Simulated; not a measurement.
# Angle-resolved view of monolayer CdCl2, part 2 of 3

Wanted: the bands by layer, the work function or ionisation potential, and valence spectra of monolayer CdCl2.

DFT, PBEsol, plane-wave PAW, default files, scalar-relativistic (the session's first sound run).

So far, gap on the k-mesh (eV): step 3 (relaxation) 3.70.

## (4) Bands by layer (continued)

A(k,E), total over k along the path and E. Zero: valence-band maximum.

Ten even steps from '0' (0.03 eV⁻¹) to '9' (3.90 eV⁻¹), each cell a mean:
```
654100000220001210000000001456
333210000013331000000000012333
000123100000000000000012321000
000000121000000001233221000000
000000002210001221000000000000
000000000023332000000000000000
000000000000000000000000000000
000000000000000000000000000000
000000000000000000000000000000
000000000000000000000000000000
000000000000000000000000000000
000000011245554332222211000000
112345678876667777777666543111
999876555667776555556677778999
555555554211112333211112466555
333321110011111011223322112333
000112233322222332100000000000
333322100000000001232223333333
000000000000000000000100000000
000000000000000000000000000000
000000000000000000000000000000
221111100000000001111111112222
```
Columns: k along the path (Å⁻¹) from 0 to 2.76; rows upwards: E (eV) from -5.83 to 6.83.

A(k,E), top over k along the path and E. Zero: valence-band maximum.

Ten even steps from '_' (0.01 eV⁻¹) to '@' (1.55 eV⁻¹), each cell a mean:
```
----::..__________::..______..::____________________..::----
::::....____________..::::::..______________________....::::
________......________________________________......________
____________....__________________..::::::::..______________
________________......________..::..________________________
____________________..........______________________________
____________________________________________________________
____________________________________________________________
____________________________________________________________
____________________________________________________________
____________________________________________________________
______________....::--==++==--::......______________________
......::==++**######**++++++##%%############++==--::........
%%%%%%##**++======++**********++**##########@@@@%%####%%%%%%
================--::..........::::::..........::++##**======
----::::::....____________________....::::::::::....::------
________....::::::::::..............________________________
::::::::....______________________________________......::::
____________________________________________________________
____________________________________________________________
____________________________________________________________
____________________________________________________________
```
Columns: k along the path (Å⁻¹) from 0 to 2.76; rows upwards: E (eV) from -5.83 to 6.83.

A(k,E), middle over k along the path and E. Zero: valence-band maximum.

Values in eV⁻¹, 12 rows by 16 columns, each cell a mean:
```
0.74 0.47 0.12 0.04 0.04 0.12 0.11 0.12 0.09 0.04 0.06 0.06 0.06 0.14 0.47 0.73
0.09 0.14 0.26 0.25 0.07 0.02 0.03 0.02 0.03 0.09 0.21 0.25 0.28 0.27 0.14 0.09
0.01 0.01 0.02 0.04 0.20 0.22 0.15 0.19 0.24 0.20 0.09 0.06 0.03 0.02 0.01 0.01
0.01 0.01 0.01 0.01 0.01 0.04 0.11 0.07 0.02 0.01 0.01 0.01 0.01 0.01 0.01 0.01
0.01 0.01 0.01 0.01 0.01 0.01 0.01 0.01 0.01 0.01 0.01 0.01 0.01 0.01 0.01 0.01
0.01 0.01 0.01 0.02 0.02 0.02 0.02 0.02 0.02 0.02 0.02 0.02 0.02 0.01 0.01 0.01
0.04 0.06 0.11 0.18 0.25 0.29 0.31 0.30 0.27 0.23 0.20 0.18 0.14 0.10 0.06 0.04
0.57 0.54 0.47 0.41 0.37 0.32 0.29 0.30 0.32 0.31 0.32 0.34 0.40 0.47 0.53 0.57
0.15 0.16 0.17 0.16 0.17 0.22 0.23 0.22 0.19 0.19 0.20 0.19 0.19 0.19 0.17 0.15
0.26 0.26 0.24 0.21 0.14 0.08 0.07 0.08 0.14 0.21 0.21 0.20 0.21 0.23 0.25 0.26
0.06 0.05 0.05 0.04 0.03 0.02 0.02 0.02 0.03 0.04 0.05 0.06 0.06 0.05 0.05 0.06
0.41 0.40 0.34 0.26 0.15 0.18 0.20 0.19 0.17 0.28 0.34 0.37 0.39 0.41 0.42 0.41
```
Columns: k along the path (Å⁻¹) from 0 to 2.76; rows upwards: E (eV) from -5.83 to 6.83.

Peaks of A(k,E) at the labelled points: for each region the eleven nearest the zero at most, each over 6 % of that point's highest, and the highest may be left out; weight and spread sum the levels within three half widths or 0.3 eV, so near peaks share levels. Peaks of the spectral function, the first 40 of 49 rows:

| point | weight on | E (eV) | A (1/eV) | weight near the peak | rms spread of levels (eV) |
| --- | --- | --- | --- | --- | --- |
| M | total | -3.35 | 2.198 | 1 | 0 |
| M | total | -1.95 | 2.423 | 1 | 0 |
| M | total | -1.21 | 5.415 | 4 | 0.146 |
| M | total | -1.01 | 4.843 | 4 | 0.146 |
| M | total | 6.03 | 2.334 | 1 | 0 |
| M | total | 6.69 | 4.352 | 2 | 0 |
| M | top | -3.35 | 0.592 | 0.268 | 0 |
| M | top | -1.95 | 0.901 | 0.382 | 0 |
| M | top | -1.21 | 1.611 | 1.33 | 0.146 |
| M | top | -0.99 | 1.741 | 1.33 | 0.146 |
| M | top | 6.03 | 0.554 | 0.236 | 0 |
| M | top | 6.69 | 1.067 | 0.491 | 0 |
| M | middle | -3.35 | 0.678 | 0.31 | 0 |
| M | middle | -1.95 | 0.288 | 0.103 | 0 |
| M | middle | -1.23 | 1.289 | 0.724 | 0.11 |
| M | middle | 6.03 | 0.938 | 0.409 | 0 |
| M | middle | 6.69 | 1.466 | 0.67 | 0 |
| Γ | total | -2.53 | 2.191 | 1 | 0 |
| Γ | total | -0.95 | 4.537 | 2 | 0 |
| Γ | total | -0.45 | 2.895 | 3 | 0.216 |
| Γ | total | -0.01 | 4.561 | 2 | 0 |
| Γ | total | 3.71 | 2.147 | 1 | 0 |
| Γ | total | 5.99 | 2.164 | 1 | 0 |
| Γ | top | -2.53 | 0.577 | 0.261 | 0 |
| Γ | top | -0.95 | 1.638 | 0.728 | 0 |
| Γ | top | -0.45 | 0.92 | 1.088 | 0.204 |
| Γ | top | -0.01 | 1.782 | 0.793 | 0 |
| Γ | top | 3.71 | 0.523 | 0.242 | 0 |
| Γ | top | 5.99 | 0.723 | 0.335 | 0 |
| Γ | middle | -2.53 | 0.678 | 0.313 | 0 |
| Γ | middle | -0.95 | 0.627 | 0.269 | 0 |
| Γ | middle | -0.47 | 0.549 | 0.215 | 0 |
| Γ | middle | -0.01 | 0.482 | 0.197 | 0 |
| Γ | middle | 3.71 | 0.624 | 0.293 | 0 |
| Γ | middle | 5.99 | 0.324 | 0.151 | 0 |
| X | total | -3.45 | 2.18 | 1 | 0 |
| X | total | -1.97 | 2.251 | 1 | 0 |
| X | total | -0.65 | 4.872 | 3 | 0.101 |
| X | total | -0.09 | 2.53 | 1 | 0 |
| X | total | 4.93 | 2.14 | 1 | 0 |

The DOS has structure finer than the step of the table below, so its rows give means over 1 eV, whole bins alone (the curve runs from -15.2 to 9.55 eV). Peaks (eV: height): total -13.2: 12.8, -6.2: 17.8, -0.8: 8.89, 9.2: 5.66; Cl 3p -3.3: 2.53, -1.9: 3.86, -0.7: 8.33, -0.2: 4.82; Cd 4d -6.2: 17.1; Cl 3s -13.2: 11.9; Cd 5s -3.3: 0.923, 4.7: 0.886, 5.1: 1.16, 5.5: 0.906.

* holds the states left over by the projection beside any projected weight of its own. The DOS by E, zero at the valence-band maximum; means over each step; values in states/eV/cell:

| E (eV) | total | Cl 3p | Cd 4d | Cl 3s | Cd 5s | Cd 5p* |
| --- | --- | --- | --- | --- | --- | --- |
| -14 | 0.0192 | 8.5e-5 | 8.9e-5 | 0.0164 | 0.00252 | 0 |
| -13 | 3.98 | 0.0170 | 0.103 | 3.70 | 0.147 | 0.00148 |
| -12 | 0 | 0 | 0 | 0 | 0 | 0 |
| -11 | 0 | 0 | 0 | 0 | 0 | 0 |
| -10 | 0 | 0 | 0 | 0 | 0 | 0 |
| -9 | 0 | 0 | 0 | 0 | 0 | 0 |
| -8 | 0 | 0 | 0 | 0 | 0 | 0 |
| -7 | 1.43 | 0.115 | 1.31 | 0.00278 | 0.00299 | 0.00295 |
| -6 | 8.57 | 0.347 | 8.10 | 0.0973 | 0.0177 | 0.0111 |
| -5 | 0 | 0 | 0 | 0 | 0 | 0 |
| -4 | 0.0571 | 0.0403 | 9.0e-4 | 0.00116 | 0.0141 | 7.6e-4 |
| -3 | 1.88 | 1.29 | 0.0507 | 0.0673 | 0.446 | 0.0221 |
| -2 | 1.88 | 1.73 | 0.0572 | 0.00942 | 0.0195 | 0.0642 |
| -1 | 5.71 | 5.32 | 0.274 | 0.00465 | 0.00724 | 0.101 |
| 0 | 2.48 | 2.37 | 0.0947 | 9.9e-4 | 0.00233 | 0.0102 |
| 1 | 0 | 0 | 0 | 0 | 0 | 0 |
| 2 | 0 | 0 | 0 | 0 | 0 | 0 |
| 3 | 9.7e-4 | 2.4e-4 | 0 | 9.0e-5 | 6.2e-4 | 2.3e-5 |
| 4 | 0.376 | 0.0983 | 1.2e-4 | 0.0289 | 0.238 | 0.0103 |
| 5 | 1.08 | 0.296 | 1.8e-4 | 0.0479 | 0.684 | 0.0513 |
| 6 | 0.699 | 0.157 | 6.1e-4 | 0.00869 | 0.340 | 0.193 |
| 7 | 2.05 | 0.0517 | 0.00260 | 0.00136 | 0.00416 | 1.99 |
| 8 | 2.62 | 0.0427 | 0.00129 | 4.9e-4 | 0.00724 | 2.57 |
| 9 | 3.74 | 0.0203 | 8.2e-4 | 5.9e-4 | 0.00550 | 3.71 |

Sums over each group's atoms; a table of it gives point samples, which can step over narrow peaks. Table of DOS of the group by E, zero at the valence-band maximum; values in states/eV:

| E (eV) | layer 2: Cd 4d | layer 1: Cl 3p | layer 3: Cl 3p | layer 2: Cd 5s | layer 1: Cl 3s | layer 3: Cl 3s |
| --- | --- | --- | --- | --- | --- | --- |
| -8 | 0 | 0 | 0 | 0 | 0 | 0 |
| -6 | 10.9 | 0.138 | 0.138 | 0.0143 | 0.0921 | 0.0921 |
| -4 | 0 | 0 | 0 | 0 | 0 | 0 |
| -2 | 0.0518 | 0.943 | 0.943 | 0.00675 | 0.00323 | 0.00323 |
| 0 | 0.0937 | 1.27 | 1.27 | 0.00211 | 3.9e-4 | 3.9e-4 |
| 2 | 0 | 0 | 0 | 0 | 0 | 0 |
| 4 | 1.9e-4 | 0.0594 | 0.0594 | 0.289 | 0.0185 | 0.0185 |
| 6 | 7.9e-4 | 0.0855 | 0.0855 | 0.369 | 0.00235 | 0.00235 |
| 8 | 9.3e-4 | 0.0124 | 0.0124 | 0.00956 | 1.9e-4 | 1.9e-4 |

This run's widths, added to any smearing of the DOS itself: Gaussian 0.45 eV, Lorentzian 0.1 eV plus 0.05 an eV of depth. Table of intensity by binding energy, zero at the valence-band maximum; values in % of the maximum within 13 eV:

| binding energy (eV) | 40.8 eV | 1486.7 eV | 5414.7 eV | 9251.7 eV |
| --- | --- | --- | --- | --- |
| -1.0 | 0.225 | 0.351 | 0.365 | 0.421 |
| -0.5 | 0.417 | 0.804 | 0.758 | 0.829 |
| 0.0 | 2.38 | 5.83 | 5.02 | 5.17 |
| 0.5 | 5.84 | 13.8 | 11.9 | 12.2 |
| 1.0 | 5.52 | 12.6 | 11.1 | 11.6 |
| 1.5 | 3.03 | 7.20 | 6.55 | 7.12 |
| 2.0 | 1.88 | 4.51 | 4.41 | 5.20 |
| 2.5 | 1.29 | 2.93 | 4.62 | 7.66 |
| 3.0 | 1.90 | 4.63 | 8.23 | 14.6 |
| 3.5 | 1.78 | 3.50 | 5.82 | 9.99 |
| 4.0 | 1.72 | 2.03 | 2.43 | 3.12 |
| 4.5 | 2.75 | 2.89 | 3.06 | 3.33 |
| 5.0 | 5.75 | 5.84 | 5.98 | 6.17 |
| 5.5 | 20.6 | 20.7 | 20.9 | 21.1 |
| 6.0 | 83.7 | 83.7 | 83.9 | 84.1 |
| 6.5 | 78.0 | 78.0 | 77.8 | 77.6 |
| 7.0 | 20.1 | 20.2 | 20.2 | 20.3 |
| 7.5 | 5.70 | 5.80 | 5.96 | 6.16 |
| 8.0 | 2.71 | 2.82 | 3.03 | 3.29 |
| 8.5 | 1.61 | 1.74 | 2.01 | 2.32 |
| 9.0 | 1.08 | 1.24 | 1.58 | 1.97 |
| 9.5 | 0.789 | 0.997 | 1.43 | 1.93 |
| 10.0 | 0.618 | 0.894 | 1.47 | 2.15 |
| 10.5 | 0.519 | 0.907 | 1.73 | 2.68 |
| 11.0 | 0.477 | 1.07 | 2.31 | 3.76 |
| 11.5 | 0.507 | 1.51 | 3.64 | 6.12 |
| 12.0 | 0.702 | 2.78 | 7.20 | 12.3 |
| 12.5 | 1.52 | 7.36 | 19.8 | 34.2 |
| 13.0 | 3.32 | 17.4 | 47.4 | 82.2 |
| 13.5 | 2.36 | 12.4 | 34.0 | 59.1 |
| 14.0 | 0.873 | 4.28 | 11.6 | 20.1 |
| 14.5 | 0.425 | 1.84 | 4.86 | 8.38 |
| 15.0 | 0.269 | 1.03 | 2.65 | 4.54 |

Maxima picked by a test of local sharpness, so broad peaks and shoulders can be missing; peaks within 0.45 eV of a curve's cut are left out. Valence peaks, by row:

| photon energy (eV) | binding energy (eV) | height (% of the maximum within 13 eV) | main shell | its share (%) |
| --- | --- | --- | --- | --- |
| 40.8 | 6.228 | 100 | Cd 4d | 99.75 |
| 40.8 | 0.7285 | 6.769 | Cd 4d | 63.12 |
| 1487 | 13.13 | 18.34 | Cl 3s | 93.22 |
| 1487 | 6.228 | 100 | Cd 4d | 98.61 |
| 1487 | 3.178 | 4.858 | Cl 3p | 45.51 |
| 1487 | 0.7285 | 15.59 | Cl 3p | 72.08 |
| 5415 | 13.13 | 50.08 | Cl 3s | 95.89 |
| 5415 | 6.228 | 100 | Cd 4d | 97.38 |
| 5415 | 3.128 | 8.658 | Cd 5s | 50.13 |
| 5415 | 0.7285 | 13.54 | Cl 3p | 65.91 |
| 9252 | 13.13 | 86.87 | Cl 3s | 96.04 |
| 9252 | 6.228 | 100 | Cd 4d | 95.71 |
| 9252 | 3.128 | 15.45 | Cd 5s | 66.47 |
| 9252 | 0.7285 | 13.96 | Cl 3p | 64.62 |

From the valence-band maximum. Planar mean, electrostatic potential against z:

| z (Å) | planar mean, electrostatic potential (eV) |
| --- | --- |
| 0.0 | 7.87 |
| 0.5 | 7.87 |
| 1.0 | 7.87 |
| 1.5 | 7.87 |
| 2.0 | 7.87 |
| 2.5 | 7.87 |
| 3.0 | 7.87 |
| 3.5 | 7.87 |
| 4.0 | 7.87 |
| 4.5 | 7.87 |
| 5.0 | 7.87 |
| 5.5 | 7.83 |
| 6.0 | 7.63 |
| 6.5 | 6.53 |
| 7.0 | 1.87 |
| 7.5 | -0.981 |
| 8.0 | 0.434 |
| 8.5 | -0.234 |
| 9.0 | -1.34 |
| 9.5 | 0.261 |
| 10.0 | -0.00298 |
| 10.5 | -0.752 |
| 11.0 | 3.28 |
| 11.5 | 7.01 |
| 12.0 | 7.72 |
| 12.5 | 7.85 |
| 13.0 | 7.87 |
| 13.5 | 7.87 |
| 14.0 | 7.87 |
| 14.5 | 7.87 |
| 15.0 | 7.87 |
| 15.5 | 7.87 |
| 16.0 | 7.87 |
| 16.5 | 7.87 |
| 17.0 | 7.87 |
| 17.5 | 7.87 |

The intensity has structure finer than the step of the table below, so its rows give means over 1 eV, whole bins alone (the curve runs from -15.2 to 1.45 eV). Peaks (eV: height): Cl K-beta -0.8: 99.8; Cl K-beta, E along x -0.7: 97.4; Cl K-beta, E along y -0.7: 97.4; Cl K-beta, E along z -0.8: 105; Cl L2,3 -13.2: 99.6.

Shapes are the site's partial DOS without matrix elements, which overweights lines from ligand s bands. Intensity against emission energy less the core level's binding energy, zero at the valence-band maximum; means over each step; values in % of the unpolarised maximum:

| emission energy less the core level's binding energy (eV) | Cl K-beta | Cl K-beta, E along x | Cl K-beta, E along y | Cl K-beta, E along z | Cl L2,3 |
| --- | --- | --- | --- | --- | --- |
| -14 | 0.281 | 0.212 | 0.212 | 0.420 | 29.1 |
| -13 | 0.394 | 0.262 | 0.262 | 0.658 | 79.3 |
| -12 | 0.353 | 0.306 | 0.306 | 0.447 | 17.3 |
| -11 | 0.393 | 0.383 | 0.383 | 0.414 | 4.20 |
| -10 | 0.508 | 0.510 | 0.510 | 0.503 | 1.89 |
| -9 | 0.729 | 0.748 | 0.748 | 0.692 | 1.09 |
| -8 | 1.31 | 1.39 | 1.39 | 1.15 | 0.768 |
| -7 | 4.01 | 4.44 | 4.44 | 3.15 | 1.15 |
| -6 | 5.75 | 5.78 | 5.78 | 5.67 | 3.04 |
| -5 | 3.77 | 3.74 | 3.74 | 3.82 | 0.634 |
| -4 | 9.22 | 9.65 | 9.65 | 8.36 | 0.583 |
| -3 | 23.4 | 22.2 | 22.2 | 25.8 | 2.20 |
| -2 | 43.1 | 41.2 | 41.2 | 46.9 | 0.802 |
| -1 | 87.3 | 85.0 | 85.0 | 91.7 | 0.356 |
| 0 | 55.8 | 60.7 | 60.7 | 45.8 | 0.171 |

Recipe: projected DOS times atomic cross section and asymmetry factor (unpolarised light, 90° from the beam), occupied states only, Fermi edge at 300 K, a Lorentzian width of 0.1 eV growing by 0.05 eV per eV of binding energy, and a resolution of 0.45 eV. Each atom is damped by exp[−depth/(λ cos θ)], θ = 30° from the normal, λ from the universal curve. Curves are cut 10 eV under the photon energy, above any shell that the free atom's threshold puts out of reach, or at the lower edge of the window: 15.2 eV at 40.8 eV, 15.2 eV at 1486.7 eV, 15.2 eV at 5414.7 eV and 15.2 eV at 9251.7 eV. A star in tables and legends marks shells that hold the states left over by the projection (0.8 % of the filled ones), a stand-in for orbitals that the files don't project on. Matrix elements of the solid and inelastic losses aren't modelled, nor non-dipole terms, which matter above 3 keV.

Share of each shell in the spectrum's area (%), by photon energy:

| shell | 40.8 eV | 1486.7 eV | 5414.7 eV | 9251.7 eV |
| --- | --- | --- | --- | --- |
| Cl 3s | 2.8 | 15.4 | 33.9 | 45.8 |
| Cl 3p | 3.3 | 11.8 | 7.3 | 5.7 |
| Cd 5s | 0.1 | 0.8 | 3.1 | 5.8 |
| Cd 4d | 93.7 | 71.9 | 55.5 | 42.4 |

Regions along c: top from 10.0 to 14.4 Å, middle from 8.2 to 9.7 Å.

States with weight above 0.08 nearest the zero at M of the zone, within the window kept, -6.1 to 6.8 eV (levels that the program groups as degenerate share a row):

| E (eV) | weight, total | weight, top | weight, middle |
| --- | --- | --- | --- |
| -6.00 | 2.00 | 0.08 | 1.68 |
| -3.35 | 1.00 | 0.27 | 0.31 |
| -1.95 | 1.00 | 0.38 | 0.10 |
| -1.23 | 2.00 | 0.54 | 0.55 |
| -1.01 | 1.00 | 0.37 | 0.13 |
| -0.89 | 1.00 | 0.41 | 0.04 |
| 6.04 | 1.00 | 0.24 | 0.41 |
| 6.70 | 2.00 | 0.49 | 0.67 |

States with weight above 0.08 nearest the zero at Γ of the zone, within the window kept, -6.1 to 6.8 eV (levels that the program groups as degenerate share a row):

| E (eV) | weight, total | weight, top | weight, middle |
| --- | --- | --- | --- |
| -6.03 | 1.00 | 0.00 | 0.98 |
| -2.52 | 1.00 | 0.26 | 0.31 |
| -0.96 | 2.00 | 0.73 | 0.27 |
| -0.46 | 1.00 | 0.29 | 0.21 |
| 0.00 | 2.00 | 0.79 | 0.20 |
| 3.70 | 1.00 | 0.24 | 0.29 |
| 6.00 | 1.00 | 0.34 | 0.15 |

States with weight above 0.08 nearest the zero at X of the zone, within the window kept, -6.1 to 6.8 eV (levels that the program groups as degenerate share a row):

| E (eV) | weight, total | weight, top | weight, middle |
| --- | --- | --- | --- |
| -6.05 | 1.00 | 0.02 | 0.83 |
| -6.00 | 1.00 | 0.02 | 0.88 |
| -3.44 | 1.00 | 0.10 | 0.24 |
| -1.97 | 1.00 | 0.35 | 0.22 |
| -0.81 | 1.00 | 0.46 | 0.20 |
| -0.67 | 1.00 | 0.42 | 0.15 |
| -0.57 | 1.00 | 0.72 | 0.16 |
| -0.07 | 1.00 | 0.00 | 0.06 |
| 4.93 | 1.00 | 0.28 | 0.35 |

The largest force component on a free atom is 0.029 eV/Å, so the atoms are at rest for these settings too.

The run (SCF, states at listed k-points, fields at the nuclei and DOS, PBEsol, CdCl2, 3 atoms, k-mesh 8×8×1, cutoff 420 eV) took 15 s on 2 threads of Intel Xeon Platinum 8259CL at 2.50GHz (Skylake/Cascade Lake), shared host.

(Part 2 of 3 ends here.)

[Logs are printed without paths, hosts, clocks, repeated set-up lines and the standing remarks that a program may print on its own settings, such as how far it seeks lower states.]

[Hosts, paths, dates, database ids (printed as entryN), source tags and the programs' standing remarks are cut or masked in the printed files.]

[Maps of the electrostatic potential energy from the program leave out the sawtooth potential of an applied field or a dipole correction, so their vacuum need not be flat; work functions include it.]
